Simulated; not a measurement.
# SnF4 (I4/mmm):V_F (site 2), thermodynamic levels from a 40-atom cell

Charge states of V_F (site 2) in SnF4 (I4/mmm), set against the band edges. Model: a cell of 40 host atoms with 1 F taken out.

Calculated with an electronic-structure code; place-levels on PBE0 form with 0.391 exact exchange runs: charge-transition levels and formation energies with image-charge correction and potential alignment at the atomic sites.

## Step 1: Set-up

The cell holds 39 atoms: 8 Sn and 31 F. Its edges and angles: a = 9.486 Å, b = 9.486 Å, c = 9.486 Å, α = 129.6°, β = 129.6°, γ = 74.1°. It derives from SnF4 (space group I4/mmm). Nearest the centre at fractional (0.250, 0.500, 0.250): Sn35 at 2.02 Å, Sn11 at 2.02 Å, F39 at 2.76 Å, F7 at 2.76 Å, F21 at 2.76 Å, F14 at 2.76 Å, F16 at 2.78 Å, F5 at 2.78 Å.

Structure file:

```xyz
39
Lattice="-4.0413 4.0413 7.5705 4.0413 -4.0413 7.5705 4.0413 4.0413 -7.5705" Properties=species:S:1:pos:R:3 pbc="T T T"
Sn    0.0000    0.0000    0.0000
F     0.0000    0.0000    5.6882
F     0.0000    2.0207    0.0000
F     2.0207    0.0000    0.0000
F     0.0000    0.0000    1.8823
Sn    2.0207    2.0207   -3.7853
F     2.0207    2.0207    1.9029
F     2.0207    4.0413   -3.7853
F     4.0413    2.0207   -3.7853
F     2.0207    2.0207   -1.9029
Sn    2.0207   -2.0207    3.7853
F     2.0207   -2.0207    9.4735
F     4.0413   -2.0207    3.7853
F     2.0207   -2.0207    5.6676
Sn    4.0413    0.0000    0.0000
F     4.0413    0.0000    5.6882
F     4.0413    2.0207    0.0000
F     6.0620    0.0000    0.0000
F     4.0413    0.0000    1.8823
Sn   -2.0207    2.0207    3.7853
F    -2.0207    2.0207    9.4735
F    -2.0207    4.0413    3.7853
F     0.0000    2.0207    3.7853
F    -2.0207    2.0207    5.6676
Sn    0.0000    4.0413    0.0000
F     0.0000    4.0413    5.6882
F     0.0000    6.0620    0.0000
F     2.0207    4.0413    0.0000
F     0.0000    4.0413    1.8823
Sn    0.0000    0.0000    7.5705
F     0.0000    0.0000   13.2587
F     0.0000    2.0207    7.5705
F     2.0207    0.0000    7.5705
F     0.0000    0.0000    9.4529
Sn    2.0207    2.0207    3.7853
F     2.0207    2.0207    9.4735
F     2.0207    4.0413    3.7853
F     4.0413    2.0207    3.7853
F     2.0207    2.0207    5.6676
```

Known beforehand: the electronic dielectric constant, 2.56, and the static one, (12.48, 12.48, 4.33), computed on the host (DFPT, PBEsol).

The cell's shortest repeat is 8.1 Å.

## Step 2: The runs of each charge state

Levels follow from differences of total energies between charge states.

The cell holds 1 electron more than the neutral one, with a uniform background that keeps it neutral on the whole.

One of the inputs; charge, spin and start change from state to state.

qm1.ideal/input.yaml

```yaml
crystal:
  lattice:
    - [-2.02066583, 2.02066583, 3.78527086]
    - [2.02066583, -2.02066583, 3.78527086]
    - [2.02066583, 2.02066583, -3.78527086]
  atoms:
    - { symbol: Sn, position: [0.0, 0.0, 0.0] }
    - { symbol: F, position: [0.75136, 0.75136, 0.0] }
    - { symbol: F, position: [0.5, 0.0, 0.5] }
    - { symbol: F, position: [0.0, 0.5, 0.5] }
    - { symbol: F, position: [0.24864, 0.24864, 0.0] }
  supercell: [2, 2, 2]
  defects: [{ vacancy: 12 }]
total_charge: -1
basis:
  ecutwfc: 420
  xc_grid: 2
hamiltonian:
  xc: lda
kpoints:
  mp_grid: { grid: [1, 1, 1] }
scf:
  occupations: { method: fermi_dirac, width: 0.01 }
  max_iter: 60
output:
  forces: true
  charged_corrections:
    epsilon: 2.56
    static_epsilon: [12.48, 12.48, 4.33]
    defect_position: [0.25, 0.5, 0.25]
  eigenvalues: true
checkpoint:
  write: "../qm1.ideal.run"
  compress: false
  write_wavefunctions: false
  write_every: 100000
```

The run is started by

```sh
dft run input.yaml --threads 4 --pin off --max-ram 9420MiB --backend cpu --events-out ev --progress --plain --runs-dir out
```

Exact exchange opens the gap and lessens the self-interaction that spreads bound carriers; this run is a single point, since a relaxation would cost many times more.

The run of this state that the levels use, under PBE0 form with 0.391 exact exchange:

qm1.hyb/input.yaml

```yaml
crystal:
  checkpoint: "../qm1.relax.run"
  host: checkpoint
total_charge: -1
basis:
  ecutwfc: 420
  xc_grid: 2
hamiltonian:
  xc: { preset: pbe0, exx: 0.391 }
kpoints:
  mp_grid: { grid: [1, 1, 1] }
scf:
  occupations: { method: fixed }
  max_iter: 60
output:
  forces: true
  charged_corrections:
    epsilon: 2.56
    static_epsilon: [12.48, 12.48, 4.33]
    defect_position: [0.25, 0.5, 0.25]
  eigenvalues: true
  eigenstates: { localisation: true }
  populations: true
checkpoint:
  write: "../qm1.hyb.run"
  compress: false
  write_wavefunctions: false
  write_every: 100000
```

First single points under LDA at the zone centre alone; times on 4 threads of Arm Neoverse V1, shared host:

| charge | moment (μB) | occupations | outcome | time |
| --- | --- | --- | --- | --- |
| −1 | 0 | fermi-dirac | converged | 3.4 s |
| 0 | 1 | fermi-dirac | converged | 7 s |

Relaxations under LDA at the zone centre alone; times on 4 threads of Arm Neoverse V1, shared host:

| charge | moment (μB) | occupations | outcome | steps | largest displacement against the far atoms (Å) | time |
| --- | --- | --- | --- | --- | --- | --- |
| −1 | 0 | fixed | converged | 11 | 0.67 | 26 s |
| 0 | 1 | fixed | converged | 14 | 0.39 | 56 s |

Single points under PBE0 form with 0.391 exact exchange at the zone centre alone; times on 4 threads of Arm Neoverse V1, shared host:

| charge | moment (μB) | occupations | outcome | time |
| --- | --- | --- | --- | --- |
| −1 | 0 | fixed | converged | 69 s |
| 0 | 1 | fixed | converged | 2.5 min |

Distances (Å) from the ideal centre to the nearest atoms after relaxation with LDA:

| charge | moment (μB) | 1. | 2. | 3. | 4. | 5. | 6. |
| --- | --- | --- | --- | --- | --- | --- | --- |
| −1 | 0 | Sn 1.40 | Sn 2.44 | F 2.65 | F 2.65 | F 2.66 | F 2.67 |
| 0 | 1 | Sn 1.72 | Sn 2.36 | F 2.59 | F 2.60 | F 2.68 | F 2.69 |

## Step 3: place-levels, LDA, the zone centre alone

levels.ideal.yaml

```yaml
host:
  run: host.ideal.run
states: [qm1.ideal.run, q0_M1.ideal.run]
chemical_potentials:
  F:
    energy: -790.693682
    dataset: <sha256 of the dataset>
```

The run is started by

```sh
dft place-levels levels.ideal.yaml -- --threads 4 --pin off --max-ram 9420MiB
```

Numbers of over 12 decimals in the logs are rounded to 6 here.

Log:

```text
(0/-1) 3.328 eV above the valence edge (+3.405 eV without the band-filling correction), 0.000 eV under the conduction edge; its two readings part by 0.228 eV
formation energy of charge 0: +4.794 eV with the Fermi level at the valence edge
formation energy of charge -1: +8.121 eV with the Fermi level at the valence edge
  edges by lda, gap 3.328 eV; the host is sampled to repeats of 8.08 Å
[... the lines on each state left out ...]
```

Elapsed: 0.07 s, on 4 threads of Arm Neoverse V1, shared host.

Under LDA the gap is 3.33 eV, (0/−1) 3.33 (with band filling) eV.

## Step 4: place-levels, LDA, the zone centre alone

levels.relax.yaml is levels.ideal.yaml with these lines changed:

```diff
-  run: host.ideal.run
-states: [qm1.ideal.run, q0_M1.ideal.run]
+  run: host.relax.run
+states: [qm1.relax.run, q0_M1.relax.run]
```

The run is started by

```sh
dft place-levels levels.relax.yaml -- --threads 4 --pin off --max-ram 9420MiB
```

Log:

```text
(0/-1) 2.819 eV above the valence edge, 0.509 eV under the conduction edge
formation energy of charge 0: +4.627 eV with the Fermi level at the valence edge
formation energy of charge -1: +7.446 eV with the Fermi level at the valence edge
  edges by lda, gap 3.327 eV; the host is sampled to repeats of 8.08 Å
[... the lines on each state left out ...]
```

It took 0.08 s on 4 threads of Arm Neoverse V1, shared host.

Under LDA the gap is 3.33 eV, (0/−1) 2.82 eV.

## Step 5: place-levels, LDA, one point at (¼, ¼, ¼)

The energy is taken again at one point at (¼, ¼, ¼), on the same structure.

qm1.quarter/input.yaml, as its differences from qm1.hyb/input.yaml of step 2:

```diff
@@ -8,5 +8,5 @@
 hamiltonian:
-  xc: { preset: pbe0, exx: 0.391 }
+  xc: lda
 kpoints:
-  mp_grid: { grid: [1, 1, 1] }
+  mp_grid: { grid: [1, 1, 1], shift: [0.25, 0.25, 0.25] }
 scf:
@@ -24,3 +24,3 @@
 checkpoint:
-  write: "../qm1.hyb.run"
+  write: "../qm1.quarter.run"
   compress: false
```

The job ended after 8.8 s (4 threads; peak memory 0.83 GiB; 33 s of CPU time).

levels.quarter.yaml is levels.relax.yaml with these lines changed:

```diff
-  run: host.relax.run
-states: [qm1.relax.run, q0_M1.relax.run]
+  run: host.quarter.run
+states: [qm1.quarter.run, q0_M1.quarter.run]
+geometry_from:
+  qm1.quarter.run: qm1.relax.run
+  q0_M1.quarter.run: q0_M1.relax.run
+  host.quarter.run: host.relax.run
```

The run is started by

```sh
dft place-levels levels.quarter.yaml -- --threads 4 --pin off --max-ram 9420MiB
```

Log:

```text
[...]
formation energy of charge 0: +5.217 eV with the Fermi level at the valence edge
formation energy of charge -1: +8.571 eV with the Fermi level at the valence edge
  edges by lda, gap 3.354 eV; the host is sampled to repeats of 11.43 Å
[... the lines on each state left out ...]
```

Run time: 0.14 s. Hardware: 4 threads of Arm Neoverse V1, shared host.

Under LDA the gap is 3.35 eV, (0/−1) 3.35 (with band filling) eV; the stage before (LDA, at other k-points) gave a gap of 3.33 eV and levels within 0.53 eV of these.

## Step 6: Levels against the band edges, LDA, a 2×2×2 shifted mesh

The energy is taken again at a 2×2×2 shifted mesh, on the same structure.

qm1.mesh/input.yaml

```yaml
crystal:
  checkpoint: "../qm1.relax.run"
  host: checkpoint
total_charge: -1
basis:
  ecutwfc: 420
  xc_grid: 2
hamiltonian:
  xc: lda
kpoints:
  mp_grid: { grid: [2, 2, 2], shift: [0.5, 0.5, 0.5] }
scf:
  occupations: { method: fixed }
  max_iter: 60
output:
  forces: true
  charged_corrections:
    epsilon: 2.56
    static_epsilon: [12.48, 12.48, 4.33]
    defect_position: [0.25, 0.5, 0.25]
  eigenvalues: true
checkpoint:
  write: "../qm1.mesh.run"
  compress: false
  write_wavefunctions: false
  write_every: 100000
```

The job ended after 29 s (4 threads; peak memory 2 GiB; 1.9 min of CPU time).

levels.mesh.yaml

```yaml
host:
  run: host.mesh.run
states: [qm1.mesh.run, q0_M1.mesh.run]
geometry_from:
  qm1.mesh.run: qm1.relax.run
  q0_M1.mesh.run: q0_M1.relax.run
  host.mesh.run: host.relax.run
chemical_potentials:
  F:
    energy: -790.693682
    dataset: <sha256 of the dataset>
```

The run is started by

```sh
dft place-levels levels.mesh.yaml -- --threads 4 --pin off --max-ram 9420MiB
```

Log:

```text
(0/-1) 3.340 eV above the valence edge, 0.003 eV under the conduction edge
formation energy of charge 0: +5.039 eV with the Fermi level at the valence edge
formation energy of charge -1: +8.379 eV with the Fermi level at the valence edge
  edges by lda, gap 3.343 eV; the host is sampled to repeats of 16.17 Å
[... the lines on each state left out ...]
```

The job ended after 0.14 s (4 threads).

Under LDA the gap is 3.34 eV, (0/−1) 3.34 eV; the stage before (LDA, at other k-points) gave a gap of 3.35 eV and levels within 0.01 eV of these.

## Step 7: Placing the levels, LDA, a 2×2×2 Γ-centred mesh

The energy is taken again at a 2×2×2 Γ-centred mesh, on the same structure.

qm1.mesh0/input.yaml, as its differences from qm1.mesh/input.yaml of step 6:

```diff
@@ -10,3 +10,3 @@
 kpoints:
-  mp_grid: { grid: [2, 2, 2], shift: [0.5, 0.5, 0.5] }
+  mp_grid: { grid: [2, 2, 2] }
 scf:
@@ -22,3 +22,3 @@
 checkpoint:
-  write: "../qm1.mesh.run"
+  write: "../qm1.mesh0.run"
   compress: false
```

Elapsed: 24 s, on 4 threads; peak memory 2.2 GiB; 95 s of CPU time.

levels.mesh0.yaml

```yaml
host:
  run: host.mesh0.run
states: [qm1.mesh0.run, q0_M1.mesh0.run]
geometry_from:
  qm1.mesh0.run: qm1.relax.run
  q0_M1.mesh0.run: q0_M1.relax.run
  host.mesh0.run: host.relax.run
chemical_potentials:
  F:
    energy: -790.693682
    dataset: <sha256 of the dataset>
```

The run is started by

```sh
dft place-levels levels.mesh0.yaml -- --threads 4 --pin off --max-ram 9420MiB
```

Log:

```text
[...]
formation energy of charge 0: +5.048 eV with the Fermi level at the valence edge
formation energy of charge -1: +8.391 eV with the Fermi level at the valence edge
  edges by lda, gap 3.343 eV; the host is sampled to repeats of 16.17 Å
[... the lines on each state left out ...]
```

Wall time 0.14 s (4 threads).

Under LDA the gap is 3.34 eV, (0/−1) 3.34 (with band filling) eV; the stage before (LDA, at other k-points) gave a gap of 3.34 eV and levels within 0.00 eV of these.

## Step 8: place-levels, PBE0 form with 0.391 exact exchange

A charged cell interacts with its images and the background, and its potential has another zero than the host's. place-levels removes the first by a point-charge model, screened by the static dielectric constant since the ions have relaxed around the charge, and the second by comparing potentials at atoms far from the defect.

The host is a run of the defect-free crystal in the same cutoffs, grids and k-points, so that basis and sampling errors cancel in part in the differences. The host is run in a cell of 5 atoms on a matching mesh. Its band edges are searched through the zone by a band path, so the gap is smaller than, or equal to, that on the mesh.

levels.hyb.yaml

```yaml
host:
  run: host.hyb.run
states: [qm1.hyb.run, q0_M1.hyb.run]
geometry_from:
  qm1.hyb.run: qm1.relax.run
  q0_M1.hyb.run: q0_M1.relax.run
  host.hyb.run: host.relax.run
```

The run is started by

```sh
dft place-levels levels.hyb.yaml -- --threads 4 --pin off --max-ram 9420MiB
```

Log:

```text
(0/-1) 6.674 eV above the valence edge, 1.638 eV under the conduction edge
  edges by {"exchange":"pbe","correlation":"pbe","exx":{"coeff":0.391,"omega":null}}, gap 8.312 eV; the host is sampled to repeats of 8.08 Å
  the defect's cells are sampled to repeats of 8.08 Å, like sampling
  charge 0: +0.000 eV for its dipole among its images, +0.175 omitted
  charge -1: -73289.5558 eV with its correction of +0.495 eV, at epsilon [12.48, 12.48, 4.33], aligned at sites: -0.2239 eV, mean over 23 atomic sites at or beyond 4.04 Å from the defect at [0.2500, 0.5000, 0.2500], with -0.050868 for the charge's moments and [...]
  of the host: a hybrid's levels can ripple along a path where its exchange mesh is coarse, and an extremum then takes the crest, of which none of its warnings tells: converge the edges in the exchange mesh (kpoints.mp_grid)
  of states[1] (q0_M1.hyb.run): its only k-point is the zone centre, where a defect's energies can be off by tenths of an eV or more: see "From the zone centre to a mesh" in the quickstart; [...]
  of states[0] (qm1.hyb.run): how wide its charge is, is not read beside other atoms or cores, and a band state would take no correction. [...]
```

Run time: 0.15 s. Hardware: 4 threads.

Under PBE0 form with 0.391 exact exchange the gap is 8.31 eV, (0/−1) 6.67 eV; the stage before (LDA, at other k-points) gave a gap of 3.34 eV and levels within 3.33 eV of these.

Levels between the charges placed, in eV above the valence top:

|  | gap (eV) | (0/−1) |
| --- | --- | --- |
| PBE0 form with 0.391 exact exchange | 8.31 | 6.67 |

Corrections by state:

| charge | moment (μB) | image terms and alignment (eV) | band filling (eV) | ε used | over the lowest of its charge, as the program ranks them, band filling apart (eV) |
| --- | --- | --- | --- | --- | --- |
| 0 | 1.0 | 0.000 | - | - | 0.000 |
| −1 | 0.0 | 0.495 | - | principal values (4.33, 12.48, 12.48) | 0.000 |

From the program's caveats on the states, each cut to its opening words:

- charge 0 (1 μB), −1: its only k-point is the zone centre, where a defect's energies can be off by tenths of an eV or more
- charge 0 (1 μB): its alignment with the host at atomic sites is doubtful: the mean over the far sites moves by -0.1085 eV from their farther parts to their nearer, more than [...]
- charge 0 (1 μB): the far atoms show a dipole or second moment of the defect's charge, for which the correction takes or leaves out 0.175 eV: further moments aren't read, and [...]
- charge 0 (1 μB): its sublattices stand up to 0.0296 Å off the host's, which by the two runs' forces adds about +0.06 eV to its energy against the host's, and moves the band [...]
- charge 0 (1 μB): its displacements don't fall off away from the defect: farther atoms stand 0.048 Å off the host's places
- charge 0 (1 μB): flagged: stability check not made
- charge −1: how wide its charge is, is not read beside other atoms or cores, and a band state would take no correction
- charge −1: the host's ions (past the first shell or, of a walk that freed a part, those that it held) aren't shown at rest: they stand up to 0.344 Å off their sites, 0.46 [...]
- charge −1: the far atoms show a dipole or second moment of the defect's charge, for which the correction takes or leaves out 0.418 eV: further moments aren't read, and [...]
- charge −1: its sublattices stand up to 0.0353 Å off the host's, which by the two runs' forces adds about +0.08 eV to its energy against the host's, and moves the band [...]
- charge −1: its displacements don't fall off away from the defect: farther atoms stand 0.05 Å off the host's places

## Step 9: Cost and result

Levels between neighbouring charges, in eV above each run's own valence top:

|  | gap (eV) | (0/−1) | CPU time a state at this stage (restarts are quicker than cold starts) |
| --- | --- | --- | --- |
| LDA on ideal sites, zone centre alone | 3.33 | 3.33 | 19 s |
| LDA, zone centre alone (relaxations) | 3.33 | 2.82 | 2.6 min |
| LDA, (¼, ¼, ¼) | 3.35 | 3.35 | 59 s |
| LDA, 2×2×2 shifted mesh | 3.34 | 3.34 | 3 min |
| LDA, 2×2×2 Γ-centred mesh | 3.34 | 3.34 | 2.5 min |
| PBE0 form with 0.391 exact exchange on LDA structures, zone centre alone | 8.31 | 6.67 | 6.7 min |

## Step 10: Summary of results

```yaml
gap_of_the_host: 8.31 eV (PBE0 form with 0.391 exact exchange)
level_0_minus_1: 6.67 eV above the valence top
lowest_of_the_charges_placed_just_above_the_valence_top_0p02_ev: 0
lowest_of_the_charges_placed_just_below_the_conduction_bottom_0p02_ev: −1
```

Of the charges placed (−1 and 0), the lowest changes at 6.67 eV (0/−1) above the valence top, in a gap of 8.31 eV. Charges above 0 and below −1 were not placed, so these runs say nothing of levels that involve them. States placed: 0 at 1 μB; −1 at 0 μB. Other spin states or structures, where not listed, weren't placed. Under LDA, the change of sampling (the zone centre alone against a 2×2×2 shifted mesh) moves a level by 0.52 eV, which is the scale of doubt on levels at the coarser sampling. The program doubts the alignment of potentials for at least one state, a sign that the cell is small. What this leaves open: sampling at the zone centre alone can move energies of charged and open-shell states by tenths of an eV or more in cells of this size; the images are only 8.1 Å apart; spin–orbit coupling, which can matter with heavy atoms, is left out; the structures are those of LDA; force components of up to 1.09 eV/Å remain in a run at the final settings.

[Logs are printed without paths, hosts, clocks, repeated set-up lines and the standing remarks that a program may print on its own settings, such as how far it seeks lower states.]

[Hosts, paths, dates, database ids (printed as entryN), source tags and the programs' standing remarks are cut or masked in the printed files.]

[Where a table of states has a column of steps, it counts the stored structures, which are thinned; the runs took as many ionic steps or more.]

[A defect's name tells the site on which it was built; relaxed atoms can leave that site.]

[For some hosts the program warned that the k-mesh of the response run may be too coarse for force constants and the static dielectric constant; such warnings are not shown here.]
